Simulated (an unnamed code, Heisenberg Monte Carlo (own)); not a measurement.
**CoO: checking a spin model with pencil and paper**

Given the computed couplings of CoO, work out by hand what they imply, and check the program's own numbers.

Method: PBEsol with U = 3.5 eV on Co d; plane-wave spin-polarised DFT, collinear, default PAW files, exchange couplings from one run's states, in the unnamed code.

In doubt: couplings from runs with rigid moments are approximate, which bears on exchange couplings and what follows from them.

### Step 1. Starting point

It takes space group R-3m (No. 166, trigonal). Conventional cell: a = 3.011 Å, b = 3.011 Å, c = 7.320 Å, α = 90.00°, β = 90.00°, γ = 120.00°. Nearest to Co lie 6 O at 2.12 Å. Nearest to O lie 6 Co at 2.12 Å. Farther neighbours and most contacts between anions are not listed.

### Step 2. Given

input.yaml

```yaml
crystal:
  lattice:
    - [3.010939089, 1.7383664936, 4.8798538124]
    - [0.0, 1.7383664936, 4.8798538124]
    - [1.5054695445, -0.8691832468, 4.8798538124]
  atoms:
    - { symbol: Co, position: [0.0, 0.0, 0.0], spin: 2.5 }
    - { symbol: Co, position: [0.5, 0.0, 0.0], spin: -2.5 }
    - { symbol: O, position: [0.75, 0.5, 0.5] }
    - { symbol: O, position: [0.25, 0.5, 0.5] }
magnetization:
  spin_polarized: true
kpoints:
  mp_grid: { grid: [5, 10, 10] }
  band_path:
    path:
      - [0.0, 0.0, 0.0]
      - [0.5, 0.5, 0.5]
      - [0.5, 0.187817029, 0.812182971]
      - [0.1243659421, -0.187817029, 0.5]
      - [0.5, 0.0, 0.5]
      - [0.0, 0.0, 0.0]
      - [0.0, -0.3439085145, 0.3439085145]
    npoints: 11
hamiltonian:
  xc: pbesol
  hubbard:
    sites: [{ species: Co, l: d, u_eff: 3.5, starting_ns: occupation_matrices }]
    projectors: ortho-atomic
scf:
  occupations: { method: fermi_dirac, width: 0.05 }
  lower_state_search: "off"
output:
  write_bands: true
  eigenstates:
    nscf_kmesh: { grid: [5, 10, 10] }
    top_band: c34
    exchange_couplings: { magnetic: [{ species: Co }] }
checkpoint:
  read: ground.run
```

Command:

```bash
$ dft run input.yaml --threads 4 --pin off --max-ram 8192MiB --backend cpu --events-out ev --progress --plain --runs-dir out
```

Numbers of over 12 decimals in the logs are rounded to 6 here.

Output:

```text
[...]
k-point 1 ↑: bands = [... 19 lower, 11.3888, 11.5322, 12.0625, 12.1691, 15.3545, 15.8541, 16.4616, 16.5283, ... 4 higher]
  k-point 2 ↑: bands = [... 19 lower, 11.4363, 11.5491, 12.3056, 12.6278, 15.3949, 16.3455, 16.3662, 17.2232, ... 4 higher]
  k-point 140 ↓: bands = [... 19 lower, 11.7478, 11.8491, 12.1097, 12.5729, 15.5809, 16.3963, 16.4569, 20.7407, ... 4 higher]
Occupation matrices written to <dir>
[key lines of the parts left out:]
SCF converged after 17 iterations
Magnetization: 0.0000 μB (23.0000 up, 23.0000 down)
Free energy (F): -11302.929273 eV
Fermi energy:    14.030427 eV
```

Elapsed: 5.3 min, on 4 threads of Arm Neoverse V1, shared host; peak memory 1.1 GiB; 21 min of CPU time.

This run about the antiferromagnetic state, at constrained moments, gave the couplings below. The convention is E = −Σ J_ij e_i·e_j over ordered pairs of unit vectors, so every pair counts twice and J > 0 favours parallel moments. The Co atoms that carry the moments see the same couplings, so one of them stands for all; s is +1 for neighbours whose moment is parallel in this state and −1 for opposed ones.

| distance (Å) | neighbours z | s | J (meV) |
| --- | --- | --- | --- |
| 3.00 | 6 | -1 | 0.389 |
| 3.01 | 6 | +1 | 1.94 |
| 4.25 | 6 | -1 | -7.7 |

Shells beyond 4.25 Å are left out: from this cut on the running sum stays, over the next shells, within 2.5 % of the sum out to 9.5 Å, so closeness to the program's value is partly built in; the exercise shows the formula.

### Step 3. The molecular field

In mean field each spin sees h = 2 J₀ m along its own direction, with J₀ = Σ z s J (the 2 comes from counting each pair twice). For classical unit spins m = coth x − 1/x with x = h/k_BT, which is x/3 for small x, so order sets in at k_BT = 2 J₀/3.

| distance (Å) | z × s × J | term (meV) | running J₀ (meV) | 2 J₀/3k_B (K) |
| --- | --- | --- | --- | --- |
| 3.00 | 6 × (-1) × (0.389) | -2.33 | -2.33 | -18.1 |
| 3.01 | 6 × (+1) × (1.94) | 11.6 | 9.31 | 72.0 |
| 4.25 | 6 × (-1) × (-7.7) | 46.2 | 55.5 | 429 |

With k_B = 0.08617 meV/K: T = 2 × 55.51 / (3 × 0.08617) = 429 K. The program, summing all shells, gives 423 K.

### Step 4. A check against total energies

The energy of a collinear order is −Σ z s J a spin, with the signs s of that order. Summed by program over every pair out to 9.5 Å, against the free energies of self-consistent runs at a smearing of 0.05 eV (meV a magnetic atom, above «antiferro q=(1/2,1/2,1/2) +−»; q in fractions of the reciprocal vectors of the smallest cell):

| typed order | from the couplings | self-consistent | largest moment (μB) |
| --- | --- | --- | --- |
| antiferro q=(0,0,1/2) +− | 11.9 | 10.1 | 2.52 |
| ferro + | 88.2 | 104 | 2.59 |
| antiferro q=(0,1/2,1/2) +− | 106 | 124 | 2.58 |

### Step 5. Summary of results

| Property | Result |
| --- | --- |
| J₀ from the table | 55.5 meV |
| mean-field temperature by hand | 429 K |
| mean-field temperature of the program | 423 K |

**Reading.** The table gives J₀ = 55.5 meV and a mean-field temperature of 429 K, 1.6 % from the program's value. Summed by distance, the neighbours at 4.25 Å support the order most, with 46.2 meV. The couplings miss the energies of the other orders by up to 18 %; leaving out the last 1 Å of pairs moves the sums by up to 0.194 meV. Fluctuations lower the estimate: 337 K by Tyablikov, 319 K by Monte Carlo (own code), smoothed heat-capacity peak and 355 K by its susceptibility peak, against 423 K in mean field.

To bear in mind: In sibling runs with other settings (the kind of rotation, the Hubbard U, the functional and Hund's J; 2 of 7 at rigid moments) the mean-field temperature, where this order stays the lowest by its couplings, runs from 341 to 517 K; it is not, or not firmly, in 1 (U = 0). This exercise is set only for crystals whose listed pairs give the program's mean-field value within 4 %, so that agreement is no test of the method. Temperatures are for classical spins of fixed length. The cell is a computed entry of a database, at its computed volume; whether it is the phase that this substance takes at low temperature was not checked, so the results belong to this structure alone. The program's own search for lower states was off in the run that this rests on.

[Logs and program files are shortened in this print: banners, set-up blocks, solver, clock and traceback lines can be left out without a mark of their own.]

[Logs are printed without paths, hosts, clocks, repeated set-up lines and the standing remarks that a program may print on its own settings, such as how far it seeks lower states.]

[Hosts, paths, dates, database ids (printed as entryN), source tags and the programs' standing remarks are cut or masked in the printed files.]

[Where a cell is said to come from a database of computed structures, the database is the Materials Project.]
